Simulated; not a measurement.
**Charge state +1 of V_Cl (site 2) in K2SnCl6 (P2_1/c)**

Aim: the structure, spin and electronic states of V_Cl (site 2) in K2SnCl6 (P2_1/c) with charge +1. The model is a cell of 54 host atoms with 1 Cl taken out.

Program: an electronic-structure code. Level of theory: plane-wave PAW DFT, PBEsol; relaxation and single points of a defect supercell at fixed charge in a uniform background. Results are calculated unless marked as measured.

### Step 1. The starting structure

The cell holds 53 atoms: 12 K, 6 Sn and 35 Cl. Its edges and angles: a = 15.861 Å, b = 10.129 Å, c = 12.111 Å, α = 66.5°, β = 120.6°, γ = 106.8°. It derives from K2SnCl6 (space group P2_1/c). Nearest the centre at fractional (0.518, 0.260, 0.469): Sn14 at 2.45 Å, K8 at 3.24 Å, K4 at 3.38 Å, K12 at 3.39 Å, Cl52 at 3.46 Å, Cl35 at 3.46 Å, Cl49 at 3.47 Å, Cl30 at 3.48 Å. The cell carries charge +1.

The host's dielectric constants go in as inputs: 2.87 for the electrons alone, principal values (5.71, 6.14, 6.27) with the ions, from a response run on this crystal (DFPT, PBEsol) at that run's own cell.

The cell's shortest repeat is 10.1 Å.

### Step 2. Relaxing the atoms, PBEsol

Each atom starts 0.05 Å or so off its site in a random direction. Forces are taken at one point at (¼, ¼, ¼). The cell holds 1 electron fewer than the neutral one, with a uniform background that keeps it neutral on the whole.

The input, qp1.relax/input.yaml:

```yaml
crystal:
  lattice:
    - [14.09296941, 7.27671079, 0.02961497]
    - [-7.0464847, 7.27671079, -0.01480748]
    - [-6.96944623, 0.0, 9.90513841]
  atoms:
    - { symbol: K, position: [0.05718115, 0.38136179, 0.7491195] }
    - { symbol: K, position: [0.39051448, 0.04802845, 0.7491195] }
    - { symbol: K, position: [0.72384781, 0.71469512, 0.7491195] }
    - { symbol: K, position: [0.27615219, 0.28530488, 0.2508805] }
    - { symbol: K, position: [0.60948552, 0.95197155, 0.2508805] }
    - { symbol: K, position: [0.94281885, 0.61863821, 0.2508805] }
    - { symbol: K, position: [0.26481919, 0.79663787, 0.2491195] }
    - { symbol: K, position: [0.59815252, 0.46330454, 0.2491195] }
    - { symbol: K, position: [0.93148586, 0.12997121, 0.2491195] }
    - { symbol: K, position: [0.06851414, 0.87002879, 0.7508805] }
    - { symbol: K, position: [0.40184748, 0.53669546, 0.7508805] }
    - { symbol: K, position: [0.73518081, 0.20336213, 0.7508805] }
    - { symbol: Sn, position: [0.16666667, 0.33333333, 0.5] }
    - { symbol: Sn, position: [0.5, 0.0, 0.5] }
    - { symbol: Sn, position: [0.83333333, 0.66666667, 0.5] }
    - { symbol: Sn, position: [0.0, 0.0, 0.0] }
    - { symbol: Sn, position: [0.33333333, 0.66666667, 0.0] }
    - { symbol: Sn, position: [0.66666667, 0.33333333, 0.0] }
    - { symbol: Cl, position: [0.16615857, 0.55672598, 0.96869942] }
    - { symbol: Cl, position: [0.4994919, 0.22339265, 0.96869942] }
    - { symbol: Cl, position: [0.83282523, 0.89005931, 0.96869942] }
    - { symbol: Cl, position: [0.29228146, 0.90087267, 0.96415907] }
    - { symbol: Cl, position: [0.62561479, 0.56753934, 0.96415907] }
    - { symbol: Cl, position: [0.95894813, 0.23420601, 0.96415907] }
    - { symbol: Cl, position: [0.18423554, 0.59287992, 0.46869942] }
    - { symbol: Cl, position: [0.51756887, 0.25954658, 0.46869942] }
    - { symbol: Cl, position: [0.8509022, 0.92621325, 0.46869942] }
    - { symbol: Cl, position: [0.1490978, 0.07378675, 0.53130058] }
    - { symbol: Cl, position: [0.48243113, 0.74045342, 0.53130058] }
    - { symbol: Cl, position: [0.81576446, 0.40712008, 0.53130058] }
    - { symbol: Cl, position: [0.3301787, 0.97666716, 0.46415907] }
    - { symbol: Cl, position: [0.66351204, 0.64333383, 0.46415907] }
    - { symbol: Cl, position: [0.99684537, 0.3100005, 0.46415907] }
    - { symbol: Cl, position: [0.00315463, 0.6899995, 0.53584093] }
    - { symbol: Cl, position: [0.33648796, 0.35666617, 0.53584093] }
    - { symbol: Cl, position: [0.6698213, 0.02333284, 0.53584093] }
    - { symbol: Cl, position: [0.27771321, 0.72975885, 0.75807086] }
    - { symbol: Cl, position: [0.61104654, 0.39642552, 0.75807086] }
    - { symbol: Cl, position: [0.94437988, 0.06309219, 0.75807086] }
    - { symbol: Cl, position: [0.04105187, 0.76579399, 0.03584093] }
    - { symbol: Cl, position: [0.37438521, 0.43246066, 0.03584093] }
    - { symbol: Cl, position: [0.70771854, 0.09912733, 0.03584093] }
    - { symbol: Cl, position: [0.05562012, 0.93690781, 0.24192914] }
    - { symbol: Cl, position: [0.38895346, 0.60357448, 0.24192914] }
    - { symbol: Cl, position: [0.72228679, 0.27024115, 0.24192914] }
    - { symbol: Cl, position: [0.16717477, 0.10994069, 0.03130058] }
    - { symbol: Cl, position: [0.5005081, 0.77660735, 0.03130058] }
    - { symbol: Cl, position: [0.83384143, 0.44327402, 0.03130058] }
    - { symbol: Cl, position: [0.22726817, 0.2802039, 0.74192914] }
    - { symbol: Cl, position: [0.5606015, 0.94687056, 0.74192914] }
    - { symbol: Cl, position: [0.89393483, 0.61353723, 0.74192914] }
    - { symbol: Cl, position: [0.10606517, 0.38646277, 0.25807086] }
    - { symbol: Cl, position: [0.4393985, 0.05312944, 0.25807086] }
    - { symbol: Cl, position: [0.77273183, 0.7197961, 0.25807086] }
  supercell: [1, 1, 1]
  defects: [{ vacancy: 25 }]
total_charge: 1
basis:
  ecutwfc: 420
  xc_grid: 2
hamiltonian:
  xc: pbesol
kpoints:
  mp_grid: { grid: [1, 1, 1], shift: [0.25, 0.25, 0.25] }
scf:
  occupations: { method: fixed }
  max_iter: 100
output:
  forces: true
  charged_corrections:
    epsilon: 2.87
    static_epsilon: [[6.18, 0.0, -0.06], [0.0, 5.71, 0.0], [-0.06, 0.0, 6.23]]
relax:
  f_tol: 0.02
  max_steps: 80
  random_displacement: { amplitude: 0.05, seed: 8400 }
checkpoint:
  write: "../qp1.relax.run"
  compress: false
  write_wavefunctions: true
  write_every: 100000
```

On the command line:

```sh
> dft run input.yaml --threads 4 --pin off --max-ram 7536MiB --backend cpu --events-out ev --progress --plain --runs-dir out
```

Numbers of over 12 decimals in the logs are rounded to 6 here.

The log of the run:

```text
[... repeated set-up lines and file paths are left out, and long positions are rounded to six places ...]
Engine: dft, x86_64-unknown-linux-gnu
Pseudopotentials: kind: paw
Pseudopotential: K, paw, valence charge 9, recommended cutoff 420 eV (normal), K.paw
Pseudopotential: Sn, paw, valence charge 14, recommended cutoff 420 eV (normal), Sn.paw
Pseudopotential: Cl, paw, valence charge 7, recommended cutoff 420 eV (normal), Cl.paw
Functional definition: PBEsol
  exchange = pbesol_x
  correlation = pbesol_c
Crystal: 53 atoms, lattice volume = 1525.918 Å³
Basis set: ecut = 420 eV, 29843 PW (Γ), exchange–correlation on 216×144×162 points (8 copies of the dense FFT grid, shifted against one another)
Bands: 271, of which v1, the nominal top of the filled ones, is band 218 counted from 1 (217 counted from 0)
Symmetry: 1 space group operations
k-points: 1
Non-local potential: K, projectors of the file, l = 0: 3, l = 1: 2, l = 2: 2
Non-local potential: Sn, projectors of the file, l = 0: 2, l = 1: 2, l = 2: 2, l = 3: 2
Non-local potential: Cl, projectors of the file, l = 0: 2, l = 1: 2, l = 2: 2
PAW form: soft (Blöchl's): semilocal exchange-correlation on the pseudo side does not see the compensation charge
PAW frozen core: K, regenerated for the run's functional, and the local potential with it (the file was generated under x = pbe(κ = 0.804, μ = 0.219515), c = pbe(β = 0.066725))
PAW frozen core: Sn, regenerated for the run's functional, and the local potential with it (the file was generated under x = pbe(κ = 0.804, μ = 0.219515), c = pbe(β = 0.066725))
PAW frozen core: Cl, regenerated for the run's functional, and the local potential with it (the file was generated under x = pbe(κ = 0.804, μ = 0.219515), c = pbe(β = 0.066725))
PAW one-centre angular grid: K, 110 points (default); XC on 64 Gauss nodes
PAW one-centre angular grid: Sn, 590 points (default); XC on 64 Gauss nodes
PAW one-centre angular grid: Cl, 110 points (default); XC on 64 Gauss nodes
Initial density: superposition of atomic densities (neutral atoms scaled as one to the charged cell's electrons: chi_scale 0, normalization atom), corrected by the library's trained network
Initial wavefunctions: pseudopotential atomic-orbital guess
Functional: x = pbesol(κ = 0.804, μ = 0.123457), c = pbesol(β = 0.046)
SCF iter   1: F=—  HF=-91099.611675 eV  |F-HF|=—  |Δ(HF+E_count)|=         —  Δρ=4.36e-3  dr2=9.26e-1  ethr=1.77e-3  ⟨swp⟩=5.0  Hψ=801  notcnv=0  defer=50
preconditioner: auto → Resta (q_TF=auto, 2.214 Å⁻¹)  ε∞=2.9  [insulator: Δε(μ)=1.762 eV  Ē_g=12.879 eV  n_scr=286 (ndim 8)  ℏωp=17.8 eV  f_vac=0.086  ε∞_Penn≈2.9]
SCF iter   2: F=—  HF=-91099.361873 eV  |F-HF|=—  |Δ(HF+E_count)|=   2.50e-1  Δρ=1.78e-3  dr2=1.43e-1  ethr=2.12e-4  ⟨swp⟩=3.0  Hψ=501  notcnv=0  defer=51
SCF iter   3: F=—  HF=-91099.310945 eV  |F-HF|=—  |Δ(HF+E_count)|=   5.09e-2  Δρ=6.92e-4  dr2=2.25e-2  ethr=3.28e-5  ⟨swp⟩=3.0  Hψ=434  notcnv=0  defer=51
SCF iter   4: F=—  HF=-91099.304989 eV  |F-HF|=—  |Δ(HF+E_count)|=   5.96e-3  Δρ=2.14e-4  dr2=1.57e-3  ethr=5.16e-6  ⟨swp⟩=3.0  Hψ=500  notcnv=0  defer=51
SCF iter   5: F=—  HF=-91099.306936 eV  |F-HF|=—  |Δ(HF+E_count)|=   1.95e-3  Δρ=8.12e-5  dr2=1.88e-4  ethr=3.59e-7  ⟨swp⟩=2.0  Hψ=432  notcnv=0  defer=51
SCF iter   6: F=—  HF=-91099.307048 eV  |F-HF|=—  |Δ(HF+E_count)|=   1.13e-4  Δρ=3.71e-5  dr2=4.26e-5  ethr=4.31e-8  ⟨swp⟩=3.0  Hψ=433  notcnv=0  defer=51
SCF iter   7: F=-91099.307073 eV  HF=-91099.307067 eV  |F-HF|=6.59e-6  |Δ(HF+E_count)|=   1.85e-5  Δρ=1.29e-5  dr2=5.04e-6  ethr=2.29e-9  ⟨swp⟩=5.0  Hψ=925  notcnv=0
SCF 1 converged in 7 iterations: F = -91099.307073 eV  dr2 = 5.04e-6
  greatest PAW one-centre occupation: 0.994 electrons in one spin orbital (limit 2), on the Sn atom at site 14 (counted from 0), in its partial waves of l = 2
relax step   1: F+E_penalty+E_count = -91099.30707337 eV  Δ(F+E_penalty+E_count) = +0.000e0 eV  max|allowed force component| = 1.702e0 eV/Å  Δτ_max = 0.0000 Å  (7 SCF iters, dr2 threshold 1.00e-5 eV, accepted)
[... the SCF cycles and remarks between the steps are left out from here to the last step ...]
relax step   2: F+E_penalty+E_count = -91100.15875254 eV  Δ(F+E_penalty+E_count) = -8.517e-1 eV  max|allowed force component| = 4.631e-1 eV/Å  Δτ_max = 0.1909 Å  (5 SCF iters, dr2 threshold 1.00e-4 eV, accepted)
relax step   3: F+E_penalty+E_count = -91100.45728203 eV  Δ(F+E_penalty+E_count) = -2.985e-1 eV  max|allowed force component| = 1.614e-1 eV/Å  Δτ_max = 0.2000 Å  (7 SCF iters, dr2 threshold 1.34e-5 eV, accepted)
relax step   4: F+E_penalty+E_count = -91100.51107745 eV  Δ(F+E_penalty+E_count) = -5.380e-2 eV  max|allowed force component| = 5.428e-2 eV/Å  Δτ_max = 0.0853 Å  (6 SCF iters, dr2 threshold 1.93e-6 eV, accepted)
relax step   5: F+E_penalty+E_count = -91100.53510659 eV  Δ(F+E_penalty+E_count) = -2.403e-2 eV  max|allowed force component| = 1.232e-1 eV/Å  Δτ_max = 0.2000 Å  (8 SCF iters, accepted)
relax step   6: F+E_penalty+E_count = -91100.55591311 eV  Δ(F+E_penalty+E_count) = -2.081e-2 eV  max|allowed force component| = 7.256e-2 eV/Å  Δτ_max = 0.2000 Å  (7 SCF iters, dr2 threshold 1.72e-6 eV, accepted)
relax step   7: F+E_penalty+E_count = -91100.56418362 eV  Δ(F+E_penalty+E_count) = -8.271e-3 eV  max|allowed force component| = 6.225e-2 eV/Å  Δτ_max = 0.1917 Å  (7 SCF iters, dr2 threshold 1.83e-6 eV, accepted)
relax step   8: F+E_penalty+E_count = -91100.56967876 eV  Δ(F+E_penalty+E_count) = -5.495e-3 eV  max|allowed force component| = 1.336e-1 eV/Å  Δτ_max = 0.1668 Å  (7 SCF iters, dr2 threshold 1.34e-6 eV, accepted)
relax step   9: F+E_penalty+E_count = -91100.57351606 eV  Δ(F+E_penalty+E_count) = -3.837e-3 eV  max|allowed force component| = 1.805e-1 eV/Å  Δτ_max = 0.1670 Å  (6 SCF iters, dr2 threshold 1.31e-5 eV, accepted)
relax step  10: F+E_penalty+E_count = -91100.58252511 eV  Δ(F+E_penalty+E_count) = -9.009e-3 eV  max|allowed force component| = 1.423e-2 eV/Å  Δτ_max = 0.0868 Å  (5 SCF iters, dr2 threshold 3.26e-5 eV, accepted)
relax step  11: F+E_penalty+E_count = -91100.58252625 eV  Δ(F+E_penalty+E_count) = -1.137e-6 eV  max|allowed force component| = 1.424e-2 eV/Å  Δτ_max = 0.0000 Å  (4 SCF iters, accepted)
relax step  12: F+E_penalty+E_count = -91100.58358558 eV  Δ(F+E_penalty+E_count) = -1.059e-3 eV  max|allowed force component| = 3.339e-2 eV/Å  Δτ_max = 0.0589 Å  (7 SCF iters, accepted)
relax step  13: F+E_penalty+E_count = -91100.58437213 eV  Δ(F+E_penalty+E_count) = -7.866e-4 eV  max|allowed force component| = 7.651e-2 eV/Å  Δτ_max = 0.0900 Å  (6 SCF iters, dr2 threshold 1.12e-6 eV, accepted)
relax step  14: F+E_penalty+E_count = -91100.58528833 eV  Δ(F+E_penalty+E_count) = -9.162e-4 eV  max|allowed force component| = 5.207e-2 eV/Å  Δτ_max = 0.0112 Å  (4 SCF iters, dr2 threshold 5.85e-6 eV, accepted)
relax step  15: F+E_penalty+E_count = -91100.58718507 eV  Δ(F+E_penalty+E_count) = -1.897e-3 eV  max|allowed force component| = 1.152e-2 eV/Å  Δτ_max = 0.0527 Å  (6 SCF iters, dr2 threshold 1.26e-6 eV, accepted)
relax step  16: F+E_penalty+E_count = -91100.58718514 eV  Δ(F+E_penalty+E_count) = -6.967e-8 eV  max|allowed force component| = 1.145e-2 eV/Å  Δτ_max = 0.0000 Å  (2 SCF iters, accepted)
relax step  17: F+E_penalty+E_count = -91100.58802092 eV  Δ(F+E_penalty+E_count) = -8.358e-4 eV  max|allowed force component| = 2.424e-2 eV/Å  Δτ_max = 0.0983 Å  (7 SCF iters, accepted)
relax step  18: F+E_penalty+E_count = -91100.58816183 eV  Δ(F+E_penalty+E_count) = -1.409e-4 eV  max|allowed force component| = 2.040e-2 eV/Å  Δτ_max = 0.0142 Å  (5 SCF iters, dr2 threshold 5.81e-7 eV, accepted)
SCF iter   1: F=—  HF=-91100.587022 eV  |F-HF|=—  |Δ(HF+E_count)|=         —  Δρ=1.76e-4  dr2=3.95e-4  ethr=9.27e-7  ⟨swp⟩=5.0  Hψ=683  notcnv=0  defer=51
SCF iter   2: F=—  HF=-91100.586890 eV  |F-HF|=—  |Δ(HF+E_count)|=   1.32e-4  Δρ=7.32e-5  dr2=5.87e-5  ethr=9.07e-8  ⟨swp⟩=2.0  Hψ=399  notcnv=0  defer=47
SCF iter   3: F=—  HF=-91100.588263 eV  |F-HF|=—  |Δ(HF+E_count)|=   1.37e-3  Δρ=1.66e-5  dr2=3.43e-6  ethr=1.35e-8  ⟨swp⟩=2.0  Hψ=411  notcnv=0  defer=47
SCF iter   4: F=—  HF=-91100.588264 eV  |F-HF|=—  |Δ(HF+E_count)|=   2.32e-7  Δρ=3.25e-6  dr2=2.22e-7  ethr=7.88e-10  ⟨swp⟩=2.0  Hψ=423  notcnv=0  defer=47
SCF iter   5: F=-91100.588264 eV  HF=-91100.588264 eV  |F-HF|=1.98e-8  |Δ(HF+E_count)|=   5.95e-8  Δρ=1.06e-6  dr2=2.47e-8  ethr=2.29e-11  ⟨swp⟩=5.0  Hψ=922  notcnv=0
SCF 19 converged in 5 iterations: F = -91100.588264 eV  dr2 = 2.47e-8
relax step  19: F+E_penalty+E_count = -91100.58826378 eV  Δ(F+E_penalty+E_count) = -1.019e-4 eV  max|allowed force component| = 1.271e-2 eV/Å  Δτ_max = 0.0071 Å  (5 SCF iters, accepted)
NSCF: frozen V_eff on 1 k-points
the band table was solved once a step of the walk had ended and its energy, with any forces and stress, was formed, with the checks that follow a solve (1373 applications of the Hamiltonian). They found nothing against the state; [...]
SCF converged after 5 iterations
Free energy (F): -91100.588264 eV
Harris-Foulkes:  -91100.588264 eV  (|F-HF|=1.98e-8)
Internal energy: -91100.588264 eV  (E = F + TS)
E sigma→0 (E₀):  -91100.588264 eV
Fermi energy:    1.523023 eV
--- Per-component energies (eV) ---
  E_band       = -3206.905482
  E_kinetic    = 9788.345616
  E_local      = -26788.463963  (includes V_loc(G=0)·N_el)
  E_nonlocal   = 1005.515052
  E_hartree    = 11003.192328
  E_xc         = -7560.326915
  E_vxc        = -6762.909656  (∫ρ·V_xc dr)
  E_paw        = -56039.488618  (= ΣΔE_a)
  E_vpaw       = -2455.780862  (= ΣTr[D̂ρ^β])
  E_aug_tail   = 0.003247  (compensation charges beyond the density's cutoff)
  E_ewald      = -22515.113794
  E_core_change = 5.748784  (= ΣΔE_core)
  E_smearing   = -0.000000  (= −TS)
  E_closure    = -0.000000  (closes the sum)
  E_deformation_potential = 9.911776  (in the stress; not in F)
  Σ components = -91100.588264   (vs F -91100.588264, Δ=0.00e0)
--- Forces (eV/Å), atoms counted from 1 ---
  atom   1  K      0.00065029    -0.00007935     0.00035284
  atom   2  K      0.00094128     0.00096395    -0.00196753
  [... 1 atom left out ...]
  atom   4  K      0.00267711     0.00013806     0.00072528
  [... 3 atoms left out ...]
  atom   8  K     -0.00146243     0.00006988    -0.00033785
  [... 3 atoms left out ...]
  atom  12  K      0.00008717     0.00075661     0.00017203
  [... 1 atom left out ...]
  atom  14  Sn    -0.01271571     0.00445293     0.00050458
  [... 15 atoms left out ...]
  atom  30  Cl     0.00053654    -0.00001253     0.00178554
  [... 3 atoms left out ...]
  atom  34  Cl     0.00003013     0.00008857    -0.00029860
  atom  35  Cl     0.00482742     0.00067322    -0.00133790
  [... 1 atom left out ...]
  atom  37  Cl     0.00152442    -0.00038711    -0.00054249
  [... 11 atoms left out ...]
  atom  49  Cl    -0.00099812    -0.00005776    -0.00049686
  [... 2 atoms left out ...]
  atom  52  Cl     0.00119472     0.00206783    -0.00226242
  [... 1 atom left out ...]
  max |Σ_I F_I| component: 7.54e-5 eV/Å
--- Charged-cell corrections in eV (Makov–Payne, q = +1.000 e, ε = [[6.180, 0.000, -0.060], [0.000, 5.710, 0.000], [-0.060, 0.000, 6.230]]) ---
  F (periodic)     = -91100.588264  (uncorrected; the corrections below are reported, never added to it)
  E_corr1          = +0.288412  (monopole, q²α_M/2ε̄L, of the cell on which ε is isotropic)
  F Makov-Payne    = -91100.299851  (F + E_corr1; no measured alignment; for a localised charge, not one spread in a band: unchecked)
  no potential alignment in this run, which stands beside a crystal: run the host's input off dft write-host-input, and read the two finished runs by dft place-levels (neither reads a slab, a wire or a sheet, whose cell leaves a vacuum)
--- Band table (eV) ---
  k-point 0: bands = ["-25.8649", "-25.8621", "-25.7807", "-25.7465", [... 263 left out ...] "10.1205", "10.1407", "10.1787", "10.2302"]
--- Relaxed structure (19 steps of the walk, 19 accepted, 0 SCFs on fresh bases) ---
  F+E_penalty+E_count = -91100.58826378 eV   max|allowed force component| = 1.271e-2 eV/Å
  atoms:
    - { symbol: K, position: [0.066820, 0.385355, 0.749102] }
    - { symbol: K, position: [0.377204, 0.051727, 0.756084] }
    [... 1 atom left out ...]
    - { symbol: K, position: [0.246721, 0.264319, 0.235176] }
    [... 3 atoms left out ...]
    - { symbol: K, position: [0.597577, 0.477666, 0.231246] }
    [... 3 atoms left out ...]
    - { symbol: K, position: [0.765269, 0.240770, 0.768023] }
    [... 1 atom left out ...]
    - { symbol: Sn, position: [0.498075, -0.014147, 0.511143] }
    [... 15 atoms left out ...]
    - { symbol: Cl, position: [0.331044, 0.965669, 0.476076] }
    [... 3 atoms left out ...]
    - { symbol: Cl, position: [0.332374, 0.356790, 0.527906] }
    - { symbol: Cl, position: [0.665195, 0.016574, 0.540472] }
    [... 1 atom left out ...]
    - { symbol: Cl, position: [0.610434, 0.405828, 0.750698] }
    [... 11 atoms left out ...]
    - { symbol: Cl, position: [0.561404, 1.024257, 0.721225] }
    [... 2 atoms left out ...]
    - { symbol: Cl, position: [0.457210, 0.167805, 0.299693] }
    [... 1 atom left out ...]
```

Run time: 2.1 min. Hardware: 4 threads of Intel Xeon 6975P-C (Granite Rapids), shared host; peak memory 2.5 GiB; 7.7 min of CPU time.

The steps of the relaxation:

```csv
step,energy less that of the first step (eV),largest force component (eV/Å)
1,0.0000,1.7024
2,-0.8517,0.4631
3,-1.1502,0.1614
4,-1.2040,0.0543
5,-1.2280,0.1232
6,-1.2488,0.0726
7,-1.2571,0.0623
8,-1.2626,0.1336
9,-1.2664,0.1805
10,-1.2755,0.0142
11,-1.2755,0.0142
12,-1.2765,0.0334
13,-1.2773,0.0765
14,-1.2782,0.0521
15,-1.2801,0.0115
16,-1.2801,0.0114
17,-1.2809,0.0242
18,-1.2811,0.0204
19,-1.2812,0.0127
```

The atoms that moved most (Å, from the sites as typed, ahead of the random displacement, the mean shift of all atoms taken out):

```csv
atom,dx,dy,dz,length
Cl52,-0.849,0.963,0.414,1.349
Cl49,-0.391,0.568,-0.203,0.719
K7,0.146,-0.624,-0.072,0.645
K12,0.039,0.490,0.173,0.522
K4,-0.159,-0.368,-0.153,0.429
Cl24,0.206,0.200,0.217,0.360
K3,0.233,0.225,0.142,0.353
Cl45,0.265,-0.189,0.072,0.333
```

The largest force component ends at 0.0127 eV/Å, within the tolerance of 0.02 eV/Å. The energy fell by 1.28 eV, counted from the randomly displaced start.

The atoms nearest to the centre after the run:

```csv
atom,distance (Å)
Cl52,2.231
Sn14,2.564
Cl49,2.913
K8,3.434
Cl35,3.441
Cl30,3.549
Cl43,3.557
Cl37,3.699
K12,3.738
K4,3.752
```

(Continued in part 2 of 2.)

[Logs are printed without paths, hosts, clocks, repeated set-up lines and the standing remarks that a program may print on its own settings, such as how far it seeks lower states.]

[Hosts, paths, dates, database ids (printed as entryN), source tags and the programs' standing remarks are cut or masked in the printed files.]

[A defect's name tells the site on which it was built; relaxed atoms can leave that site.]

[For some hosts the program warned that the k-mesh of the response run may be too coarse for force constants and the static dielectric constant; such warnings are not shown here.]
